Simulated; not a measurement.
# H_i (antibonding, by Br) in Li6MgBr8 (Fm-3m), charge 0

One charge state (0) of a hydrogen interstitial in Li6MgBr8 (Fm-3m), run in a cell of 60 host atoms with 1 H put in.

Calculated with an electronic-structure code; plane-wave PAW DFT, PBEsol; relaxation and single points of a defect supercell.

**1. Starting point**

The cell holds 61 atoms: 24 Li, 4 Mg, 32 Br and 1 H. Its edges and angles: a = 10.847 Å, b = 10.847 Å, c = 10.847 Å, α = 90.0°, β = 90.0°, γ = 90.0°. It derives from Li6MgBr8 (space group Fm-3m). Nearest the centre at fractional (0.500, 0.500, 0.609): H61 at 0.00 Å, Br52 at 1.58 Å, Br60 at 3.01 Å, Br44 at 3.01 Å, Br39 at 3.01 Å, Br46 at 3.01 Å, Li16 at 3.11 Å, Li12 at 3.11 Å.

The host's dielectric constants go in as inputs: 3.52 for the electrons alone, 11.03 with the ions, from a response run on this crystal (DFPT, PBEsol) at that run's own cell.

The cell's shortest repeat is 10.8 Å.

Spin is on, and the cell's moment is fixed at 1 μB.

**2. Relaxation, PBEsol**

Each atom starts 0.05 Å or so off its site in a random direction: a symmetric start keeps its symmetry, and would miss off-centre moves and Jahn–Teller distortions. Forces are taken at one point at (¼, ¼, ¼). The electron count is odd, so at least one spin is unpaired; this run locks the moment at 1 μB.

File q0_M1.relax/input.yaml:

```yaml
crystal:
  lattice:
    - [10.84714592, 0.0, 0.0]
    - [0.0, 10.84714592, 0.0]
    - [0.0, 0.0, 10.84714592]
  atoms:
    - { symbol: Li, position: [0.25, 0.0, 0.25] }
    - { symbol: Li, position: [0.25, 0.5, 0.75] }
    - { symbol: Li, position: [0.75, 0.0, 0.75] }
    - { symbol: Li, position: [0.75, 0.5, 0.25] }
    - { symbol: Li, position: [0.0, 0.25, 0.25] }
    - { symbol: Li, position: [0.0, 0.75, 0.75] }
    - { symbol: Li, position: [0.5, 0.25, 0.75] }
    - { symbol: Li, position: [0.5, 0.75, 0.25] }
    - { symbol: Li, position: [0.0, 0.25, 0.75] }
    - { symbol: Li, position: [0.0, 0.75, 0.25] }
    - { symbol: Li, position: [0.5, 0.25, 0.25] }
    - { symbol: Li, position: [0.5, 0.75, 0.75] }
    - { symbol: Li, position: [0.25, 0.0, 0.75] }
    - { symbol: Li, position: [0.25, 0.5, 0.25] }
    - { symbol: Li, position: [0.75, 0.0, 0.25] }
    - { symbol: Li, position: [0.75, 0.5, 0.75] }
    - { symbol: Li, position: [0.25, 0.25, 0.0] }
    - { symbol: Li, position: [0.25, 0.75, 0.5] }
    - { symbol: Li, position: [0.75, 0.25, 0.5] }
    - { symbol: Li, position: [0.75, 0.75, 0.0] }
    - { symbol: Li, position: [0.25, 0.25, 0.5] }
    - { symbol: Li, position: [0.25, 0.75, 0.0] }
    - { symbol: Li, position: [0.75, 0.25, 0.0] }
    - { symbol: Li, position: [0.75, 0.75, 0.5] }
    - { symbol: Mg, position: [0.0, 0.0, 0.0] }
    - { symbol: Mg, position: [0.0, 0.5, 0.5] }
    - { symbol: Mg, position: [0.5, 0.0, 0.5] }
    - { symbol: Mg, position: [0.5, 0.5, 0.0] }
    - { symbol: Br, position: [0.25, 0.25, 0.25] }
    - { symbol: Br, position: [0.25, 0.75, 0.75] }
    - { symbol: Br, position: [0.75, 0.25, 0.75] }
    - { symbol: Br, position: [0.75, 0.75, 0.25] }
    - { symbol: Br, position: [0.25, 0.25, 0.75] }
    - { symbol: Br, position: [0.25, 0.75, 0.25] }
    - { symbol: Br, position: [0.75, 0.25, 0.25] }
    - { symbol: Br, position: [0.75, 0.75, 0.75] }
    - { symbol: Br, position: [0.0, 0.24494824, 0.0] }
    - { symbol: Br, position: [0.0, 0.74494824, 0.5] }
    - { symbol: Br, position: [0.5, 0.24494824, 0.5] }
    - { symbol: Br, position: [0.5, 0.74494824, 0.0] }
    - { symbol: Br, position: [0.25505176, 0.0, 0.5] }
    - { symbol: Br, position: [0.25505176, 0.5, 0.0] }
    - { symbol: Br, position: [0.75505176, 0.0, 0.0] }
    - { symbol: Br, position: [0.75505176, 0.5, 0.5] }
    - { symbol: Br, position: [0.24494824, 0.0, 0.0] }
    - { symbol: Br, position: [0.24494824, 0.5, 0.5] }
    - { symbol: Br, position: [0.74494824, 0.0, 0.5] }
    - { symbol: Br, position: [0.74494824, 0.5, 0.0] }
    - { symbol: Br, position: [0.0, 0.0, 0.75505176] }
    - { symbol: Br, position: [0.0, 0.5, 0.25505176] }
    - { symbol: Br, position: [0.5, 0.0, 0.25505176] }
    - { symbol: Br, position: [0.5, 0.5, 0.75505176] }
    - { symbol: Br, position: [0.0, 0.0, 0.24494824] }
    - { symbol: Br, position: [0.0, 0.5, 0.74494824] }
    - { symbol: Br, position: [0.5, 0.0, 0.74494824] }
    - { symbol: Br, position: [0.5, 0.5, 0.24494824] }
    - { symbol: Br, position: [0.0, 0.25505176, 0.5] }
    - { symbol: Br, position: [0.0, 0.75505176, 0.0] }
    - { symbol: Br, position: [0.5, 0.25505176, 0.0] }
    - { symbol: Br, position: [0.5, 0.75505176, 0.5] }
    - { symbol: H, position: [0.5, 0.5, 0.608986] }
  host:
    repeats: [1, 1, 1]
    atoms:
      - { symbol: Li, position: [0.25, 0.0, 0.25] }
      - { symbol: Li, position: [0.25, 0.5, 0.75] }
      # ... 58 more atoms of the perfect host
basis:
  ecutwfc: 420
  xc_grid: 2
hamiltonian:
  xc: pbesol
kpoints:
  mp_grid: { grid: [1, 1, 1], shift: [0.25, 0.25, 0.25] }
magnetization:
  spin_polarized: true
  initial_magnetization: 1
  spin_locking: { lock_magnetization: hard }
scf:
  occupations: { method: fixed }
  max_iter: 80
output:
  forces: true
  charged_corrections:
    epsilon: 3.52
    static_epsilon: 11.03
    defect_position: [0.5, 0.5, 0.608986]
relax:
  f_tol: 0.02
  max_steps: 80
  random_displacement: { amplitude: 0.05, seed: 8697 }
checkpoint:
  write: "../q0_M1.relax.run"
  compress: false
  write_wavefunctions: true
  write_every: 100000
```

Command:

```sh
> dft run input.yaml --threads 4 --pin off --max-ram 7536MiB --backend cpu --events-out ev --progress --plain --runs-dir out
```

Numbers of over 12 decimals in the logs are rounded to 6 here.

The log of the run:

```text
[... repeated set-up lines and file paths are left out, and long positions are rounded to six places ...]
Engine: dft, aarch64-unknown-linux-gnu
Pseudopotentials: kind: paw
Pseudopotential: Li, paw, valence charge 3, recommended cutoff 420 eV (normal), Li.paw
Pseudopotential: Mg, paw, valence charge 10, recommended cutoff 420 eV (normal), Mg.paw
Pseudopotential: Br, paw, valence charge 7, recommended cutoff 420 eV (normal), Br.paw
Pseudopotential: H, paw, valence charge 1, recommended cutoff 420 eV (normal), H.paw
Functional definition: PBEsol
  exchange = pbesol_x
  correlation = pbesol_c
Crystal: 61 atoms, lattice volume = 1276.281 Å³
Basis set: ecut = 420 eV, 24885 PW (Γ), exchange–correlation on 150×150×150 points (8 copies of the dense FFT grid, shifted against one another)
Bands: 230, of which v1, the nominal top of the filled ones, is band 169 counted from 1 (168 counted from 0)
Symmetry: 1 space group operations
k-points: 1
Non-local potential: Li, projectors of the file, l = 0: 3, l = 1: 2, l = 2: 1
Non-local potential: Mg, projectors of the file, l = 0: 3, l = 1: 2, l = 2: 1
Non-local potential: Br, projectors of the file, l = 0: 2, l = 1: 2, l = 2: 2
Non-local potential: H, projectors of the file, l = 0: 2, l = 1: 1
PAW form: soft (Blöchl's): semilocal exchange-correlation on the pseudo side does not see the compensation charge
PAW frozen core: Mg, regenerated for the run's functional, and the local potential with it (the file was generated under x = pbe(κ = 0.804, μ = 0.219515), c = pbe(β = 0.066725))
PAW frozen core: Br, regenerated for the run's functional, and the local potential with it (the file was generated under x = pbe(κ = 0.804, μ = 0.219515), c = pbe(β = 0.066725))
PAW one-centre angular grid: Li, 110 points (default); XC on 64 Gauss nodes
PAW one-centre angular grid: Mg, 110 points (default); XC on 64 Gauss nodes
PAW one-centre angular grid: Br, 110 points (default); XC on 64 Gauss nodes
PAW one-centre angular grid: H, 110 points (default); XC on 64 Gauss nodes
Initial density: superposition of atomic densities (chi_scale 0.1, normalization cell, long waves kept (reshape's long-wave potential 0.10 eV rms))
Starting moments: Σ|m| = 1 μB on 61 of 61 sites
Initial wavefunctions: pseudopotential atomic-orbital guess
Functional: x = pbesol(κ = 0.804, μ = 0.123457), c = pbesol(β = 0.046)
SCF iter   1: F=—  HF=-100199.641290 eV  |F-HF|=—  |Δ(HF+E_count)|=         —  Δρ=1.84e-2 (↑1.72e-2 ↓1.84e-2)  dr2=2.21e1  dr2_m=1.19e-1  M=1.000 μB ∫|m|=1.009 μB  β_m=0.30  ethr=3.10e-3  ⟨swp⟩=5.0  Hψ=1376  notcnv=0  defer=116
preconditioner: auto → Resta (q_TF=auto, 2.185 Å⁻¹)  ε∞=3.6  [insulator: Δε(μ)=1.212 eV  Ē_g=8.935 eV  n_scr=250 (ndim 8)  ℏωp=14.4 eV  f_vac=0.002  ε∞_Penn≈3.6]
spin=Collinear: Resta preconditioning applied to the charge; magnetization (m = ρ↑ − ρ↓) channel mixes plain (no charge-response kernel on spin).
SCF iter   2: F=—  HF=-100195.374352 eV  |F-HF|=—  |Δ(HF+E_count)|=    4.27e0  Δρ=1.24e-2 (↑1.17e-2 ↓1.24e-2)  dr2=9.22e0  dr2_m=8.54e-2  M=1.000 μB ∫|m|=1.014 μB  β_m=0.57  ethr=3.10e-3  ⟨swp⟩=3.0  Hψ=820  notcnv=0  defer=114
SCF iter   3: F=—  HF=-100192.677485 eV  |F-HF|=—  |Δ(HF+E_count)|=    2.70e0  Δρ=2.35e-3 (↑2.27e-3 ↓2.35e-3)  dr2=3.26e-1  dr2_m=5.80e-3  M=1.000 μB ∫|m|=1.041 μB  β_m=0.78  ethr=2.74e-3  ⟨swp⟩=3.0  Hψ=699  notcnv=0  defer=116
SCF iter   4: F=—  HF=-100192.636007 eV  |F-HF|=—  |Δ(HF+E_count)|=   4.15e-2  Δρ=5.32e-4 (↑5.32e-4 ↓3.79e-4)  dr2=1.87e-2  dr2_m=3.65e-4  M=1.000 μB ∫|m|=1.050 μB  β_m=0.80  ethr=9.68e-5  ⟨swp⟩=3.0  Hψ=833  notcnv=0  defer=119
SCF iter   5: F=—  HF=-100192.638687 eV  |F-HF|=—  |Δ(HF+E_count)|=   2.68e-3  Δρ=1.54e-4 (↑1.54e-4 ↓1.52e-4)  dr2=2.16e-3  dr2_m=6.70e-6  M=1.000 μB ∫|m|=1.051 μB  β_m=0.90  ethr=5.56e-6  ⟨swp⟩=3.5  Hψ=616  notcnv=0  defer=119
SCF iter   6: F=—  HF=-100192.638607 eV  |F-HF|=—  |Δ(HF+E_count)|=   7.94e-5  Δρ=4.10e-5 (↑4.10e-5 ↓3.56e-5)  dr2=1.42e-4  dr2_m=2.15e-6  M=1.000 μB ∫|m|=1.051 μB  β_m=0.95  ethr=6.40e-7  ⟨swp⟩=2.0  Hψ=745  notcnv=0  defer=119
SCF iter   7: F=—  HF=-100192.638755 eV  |F-HF|=—  |Δ(HF+E_count)|=   1.47e-4  Δρ=1.20e-5 (↑1.20e-5 ↓1.05e-5)  dr2=1.53e-5  dr2_m=2.28e-7  M=1.000 μB ∫|m|=1.051 μB  β_m=0.97  ethr=4.22e-8  ⟨swp⟩=2.0  Hψ=686  notcnv=0  defer=119
SCF iter   8: F=-100192.638773 eV  HF=-100192.638772 eV  |F-HF|=1.40e-6  |Δ(HF+E_count)|=   1.71e-5  Δρ=3.49e-6 (↑3.41e-6 ↓3.49e-6)  dr2=8.85e-7  dr2_m=4.34e-9  M=1.000 μB ∫|m|=1.051 μB  ethr=2.97e-9  ⟨swp⟩=4.0  Hψ=1314  notcnv=0
SCF 1 converged in 8 iterations: F = -100192.638773 eV  dr2 = 8.85e-7
  greatest PAW one-centre occupation: 1.000 electrons in one spin orbital (limit 2), on the Mg atom at site 27 (counted from 0), in its partial waves of l = 0
relax step   1: F+E_penalty+E_count = -100192.63877321 eV  Δ(F+E_penalty+E_count) = +0.000e0 eV  max|allowed force component| = 2.316e0 eV/Å  Δτ_max = 0.0000 Å  (8 SCF iters, dr2 threshold 1.00e-5 eV, accepted)
[... the SCF cycles and remarks between the steps are left out from here to the last step ...]
relax step   2: F+E_penalty+E_count = -100193.12837907 eV  Δ(F+E_penalty+E_count) = -4.896e-1 eV  max|allowed force component| = 1.175e0 eV/Å  Δτ_max = 0.1947 Å  (5 SCF iters, dr2 threshold 1.00e-4 eV, accepted)
relax step   3: F+E_penalty+E_count = -100193.30568051 eV  Δ(F+E_penalty+E_count) = -1.773e-1 eV  max|allowed force component| = 6.995e-1 eV/Å  Δτ_max = 0.1900 Å  (5 SCF iters, dr2 threshold 8.62e-5 eV, accepted)
relax step   4: F+E_penalty+E_count = -100193.42963199 eV  Δ(F+E_penalty+E_count) = -1.240e-1 eV  max|allowed force component| = 3.155e-1 eV/Å  Δτ_max = 0.1949 Å  (5 SCF iters, dr2 threshold 1.00e-4 eV, accepted)
relax step   5: F+E_penalty+E_count = -100193.48327310 eV  Δ(F+E_penalty+E_count) = -5.364e-2 eV  max|allowed force component| = 1.674e-1 eV/Å  Δτ_max = 0.2000 Å  (6 SCF iters, dr2 threshold 2.02e-5 eV, accepted)
relax step   6: F+E_penalty+E_count = -100193.50842684 eV  Δ(F+E_penalty+E_count) = -2.515e-2 eV  max|allowed force component| = 7.164e-2 eV/Å  Δτ_max = 0.2000 Å  (6 SCF iters, dr2 threshold 5.70e-6 eV, accepted)
relax step   7: F+E_penalty+E_count = -100193.51493529 eV  Δ(F+E_penalty+E_count) = -6.508e-3 eV  max|allowed force component| = 1.588e-2 eV/Å  Δτ_max = 0.1458 Å  (7 SCF iters, dr2 threshold 9.40e-7 eV, accepted)
relax step   8: F+E_penalty+E_count = -100193.51493530 eV  Δ(F+E_penalty+E_count) = -6.898e-9 eV  max|allowed force component| = 1.588e-2 eV/Å  Δτ_max = 0.0000 Å  (2 SCF iters, accepted)
SCF iter   1: F=—  HF=-100193.491125 eV  |F-HF|=—  |Δ(HF+E_count)|=         —  Δρ=6.09e-4 (↑6.09e-4 ↓5.23e-4)  dr2=1.01e-3  dr2_m=3.50e-3  M=1.000 μB ∫|m|=1.041 μB  β_m=0.30  ethr=1.56e-6  ⟨swp⟩=6.0  Hψ=1060  notcnv=0  defer=119
SCF iter   2: F=—  HF=-100193.502679 eV  |F-HF|=—  |Δ(HF+E_count)|=   1.16e-2  Δρ=4.52e-4 (↑4.52e-4 ↓3.68e-4)  dr2=3.89e-4  dr2_m=1.86e-3  M=1.000 μB ∫|m|=1.041 μB  β_m=0.65  ethr=2.99e-7  ⟨swp⟩=3.0  Hψ=744  notcnv=0  defer=119
SCF iter   3: F=—  HF=-100193.516542 eV  |F-HF|=—  |Δ(HF+E_count)|=   1.39e-2  Δρ=4.69e-5 (↑4.69e-5 ↓3.83e-5)  dr2=1.84e-5  dr2_m=1.85e-5  M=1.000 μB ∫|m|=1.040 μB  β_m=0.75  ethr=1.15e-7  ⟨swp⟩=3.5  Hψ=789  notcnv=0  defer=118
SCF iter   4: F=—  HF=-100193.515291 eV  |F-HF|=—  |Δ(HF+E_count)|=   1.25e-3  Δρ=9.94e-6 (↑9.94e-6 ↓9.76e-6)  dr2=2.60e-6  dr2_m=8.51e-7  M=1.000 μB ∫|m|=1.040 μB  β_m=0.87  ethr=5.46e-9  ⟨swp⟩=3.0  Hψ=738  notcnv=0  defer=112
SCF iter   5: F=—  HF=-100193.515295 eV  |F-HF|=—  |Δ(HF+E_count)|=   4.44e-6  Δρ=2.99e-6 (↑2.69e-6 ↓2.99e-6)  dr2=3.20e-7  dr2_m=6.22e-8  M=1.000 μB ∫|m|=1.040 μB  β_m=0.93  ethr=7.73e-10  ⟨swp⟩=2.5  Hψ=627  notcnv=0  defer=112
iter 6 did not close the SCF: its close was put off for a magnetic moment that had not settled (scf_convergence_deferred on its scf_iter line)
SCF iter   6: F=-100193.515296 eV  HF=-100193.515296 eV  |F-HF|=2.20e-9  |Δ(HF+E_count)|=   4.40e-7  Δρ=6.84e-7 (↑5.25e-7 ↓6.84e-7)  dr2=3.26e-8  dr2_m=1.92e-9  M=1.000 μB ∫|m|=1.040 μB  β_m=0.97  ethr=2.97e-11  ⟨swp⟩=5.0  Hψ=1345  notcnv=0
SCF iter   7: F=-100193.515296 eV  HF=-100193.515296 eV  |F-HF|=3.78e-10  |Δ(HF+E_count)|=   1.82e-8  Δρ=1.53e-7 (↑1.52e-7 ↓1.53e-7)  dr2=1.73e-9  dr2_m=3.58e-11  M=1.000 μB ∫|m|=1.040 μB  ethr=9.67e-12  ⟨swp⟩=2.0  Hψ=1089  notcnv=0
SCF 9 converged in 7 iterations: F = -100193.515296 eV  dr2 = 1.73e-9
relax step   9: F+E_penalty+E_count = -100193.51529555 eV  Δ(F+E_penalty+E_count) = -3.603e-4 eV  max|allowed force component| = 4.841e-3 eV/Å  Δτ_max = 0.0470 Å  (7 SCF iters, accepted)
NSCF: frozen V_eff on 1 k-points
the band table was solved once a step of the walk had ended and its energy, with any forces and stress, was formed, with the checks that follow a solve (2527 applications of the Hamiltonian). They found nothing against the state; [...]
SCF converged after 7 iterations
Stability checked in part: among states of this total moment the steps that led to this state did not find it unstable. No probe was made; neither looks for a lower state of another moment (fixed_total_moment; see scf.lower_state_search)
Magnetization: 1.0000 μB (169.0000 up, 168.0000 down)
Absolute magnetization: 1.0382 μB (∫|ρ↑−ρ↓|, with the PAW one-centre terms)
Spin contamination: 0.0020 ħ² per cell (⟨S²⟩ above its minimum at these occupations)
Per-site moments (μB) at R_I (Å): [(2.885572714284143e-6, 1.118493), (6.0687134091646454e-5, 1.117314), (2.873919714509816e-6, 1.118347), [... 58 left out ...]
Free energy (F): -100193.515296 eV
Harris-Foulkes:  -100193.515296 eV  (|F-HF|=3.78e-10)
Internal energy: -100193.515296 eV  (E = F + TS)
E sigma→0 (E₀):  -100193.515296 eV
Fermi energy:    3.665375 (↑ 3.665375, ↓ 2.355106) eV
--- Per-component energies (eV) ---
  E_band       = -3969.853868
  E_kinetic    = 5131.936913
  E_local      = -17027.307293  (includes V_loc(G=0)·N_el)
  E_nonlocal   = 1851.402617
  E_hartree    = 5342.155979
  E_xc         = -8771.696702
  E_vxc        = -3845.300880  (∫ρ·V_xc dr)
  E_paw        = -72087.829187  (= ΣΔE_a)
  E_vpaw       = -764.896504  (= ΣTr[D̂ρ^β])
  E_aug_tail   = -0.000545  (compensation charges beyond the density's cutoff)
  E_ewald      = -14635.365176
  E_core_change = 3.188100  (= ΣΔE_core)
  E_smearing   = -0.000000  (= −TS)
  E_closure    = 0.000000  (closes the sum)
  Σ components = -100193.515296   (vs F -100193.515296, Δ=0.00e0)
--- Forces (eV/Å), atoms counted from 1 ---
  atom   1  Li     0.00014079     0.00014783     0.00006826
  atom   2  Li    -0.00039624    -0.00001614     0.00015649
  [... 4 atoms left out ...]
  atom   7  Li     0.00002391    -0.00012374     0.00047379
  [... 4 atoms left out ...]
  atom  12  Li     0.00020352     0.00023054    -0.00035219
  [... 3 atoms left out ...]
  atom  16  Li     0.00018830     0.00017672    -0.00008562
  [... 22 atoms left out ...]
  atom  39  Br     0.00113837    -0.00078734     0.00062237
  [... 4 atoms left out ...]
  atom  44  Br     0.00078562     0.00056040    -0.00282289
  [... 1 atom left out ...]
  atom  46  Br    -0.00060952     0.00044020     0.00187427
  [... 5 atoms left out ...]
  atom  52  Br    -0.00456718     0.00204116     0.00329937
  [... 7 atoms left out ...]
  atom  60  Br    -0.00031618     0.00037085     0.00002600
  atom  61  H     -0.00024533    -0.00022704    -0.00053647
  max |Σ_I F_I| component: 8.20e-5 eV/Å
--- Band table (eV) ---
  k-point 0 ↑: bands = ["-71.3256", "-71.3034", "-71.3031", "-71.3031", [... 222 left out ...] "11.0990", "11.1086", "11.2030", "11.2036"]
  k-point 0 ↓: bands = ["-71.3255", "-71.3012", "-71.3008", "-71.3008", [... 222 left out ...] "11.1031", "11.1124", "11.2093", "11.2100"]
--- Relaxed structure (9 steps of the walk, 9 accepted, 0 SCFs on fresh bases) ---
  F+E_penalty+E_count = -100193.51529555 eV   max|allowed force component| = 4.841e-3 eV/Å
  atoms:
    - { symbol: Li, position: [0.249612, 0.000188, 0.251970] }
    - { symbol: Li, position: [0.249295, 0.500153, 0.752217] }
    [... 4 atoms left out ...]
    - { symbol: Li, position: [0.499583, 0.249759, 0.752189] }
    [... 4 atoms left out ...]
    - { symbol: Li, position: [0.499515, 0.750346, 0.752135] }
    [... 3 atoms left out ...]
    - { symbol: Li, position: [0.749878, 0.500108, 0.752139] }
    [... 22 atoms left out ...]
    - { symbol: Br, position: [0.499723, 0.244035, 0.502043] }
    [... 4 atoms left out ...]
    - { symbol: Br, position: [0.755693, 0.499965, 0.501790] }
    [... 1 atom left out ...]
    - { symbol: Br, position: [0.243485, 0.500308, 0.502026] }
    [... 5 atoms left out ...]
    - { symbol: Br, position: [0.499532, 0.499903, 0.757859] }
    [... 7 atoms left out ...]
    - { symbol: Br, position: [0.499412, 0.756248, 0.501713] }
    - { symbol: H, position: [0.499654, 0.500208, 0.501900] }
```

Run time: 3.5 min. Hardware: 4 threads of Arm Neoverse V1, shared host; peak memory 3.2 GiB.

The steps of the relaxation:

| step | energy less that of the first step (eV) | largest force component (eV/Å) |
| --- | --- | --- |
| 1 | 0.0000 | 2.3159 |
| 2 | -0.4896 | 1.1745 |
| 3 | -0.6669 | 0.6995 |
| 4 | -0.7909 | 0.3155 |
| 5 | -0.8445 | 0.1674 |
| 6 | -0.8697 | 0.0716 |
| 7 | -0.8762 | 0.0159 |
| 8 | -0.8762 | 0.0159 |
| 9 | -0.8765 | 0.0048 |

The atoms that moved most (Å, from the sites as typed, ahead of the random displacement, the mean shift of all atoms taken out):

| atom | dx | dy | dz | length |
| --- | --- | --- | --- | --- |
| H61 | 0.001 | 0.001 | -1.163 | 1.163 |
| Br52 | -0.001 | -0.003 | 0.029 | 0.029 |
| Br39 | 0.002 | -0.011 | 0.021 | 0.024 |
| Br46 | -0.011 | 0.002 | 0.021 | 0.024 |
| Br54 | 0.000 | 0.001 | 0.023 | 0.023 |
| Br55 | 0.000 | -0.001 | 0.023 | 0.023 |
| Li2 | -0.003 | 0.000 | 0.023 | 0.023 |
| Li7 | 0.000 | -0.004 | 0.022 | 0.023 |

The largest force component ends at 0.0048 eV/Å, within the tolerance of 0.02 eV/Å. The energy fell by 0.88 eV, counted from the randomly displaced start.

Neighbours of H61 at the end:

| atom | distance (Å) |
| --- | --- |
| Br52 | 2.776 |
| Br44 | 2.777 |
| Br60 | 2.777 |
| Br46 | 2.779 |
| Br39 | 2.779 |
| Br56 | 2.779 |
| Li12 | 3.838 |
| Li24 | 3.838 |
| Li16 | 3.839 |
| Li4 | 3.840 |
| Li11 | 3.840 |
| Li2 | 3.840 |
| Li14 | 3.840 |
| Li8 | 3.840 |
| Li21 | 3.840 |
| Li19 | 3.841 |

[end of part 1 of 2]

[Logs are printed without paths, hosts, clocks, repeated set-up lines and the standing remarks that a program may print on its own settings, such as how far it seeks lower states.]

[Hosts, paths, dates, database ids (printed as entryN), source tags and the programs' standing remarks are cut or masked in the printed files.]

[A defect's name tells the site on which it was built; relaxed atoms can leave that site.]

[For some hosts the program warned that the k-mesh of the response run may be too coarse for force constants and the static dielectric constant; such warnings are not shown here.]
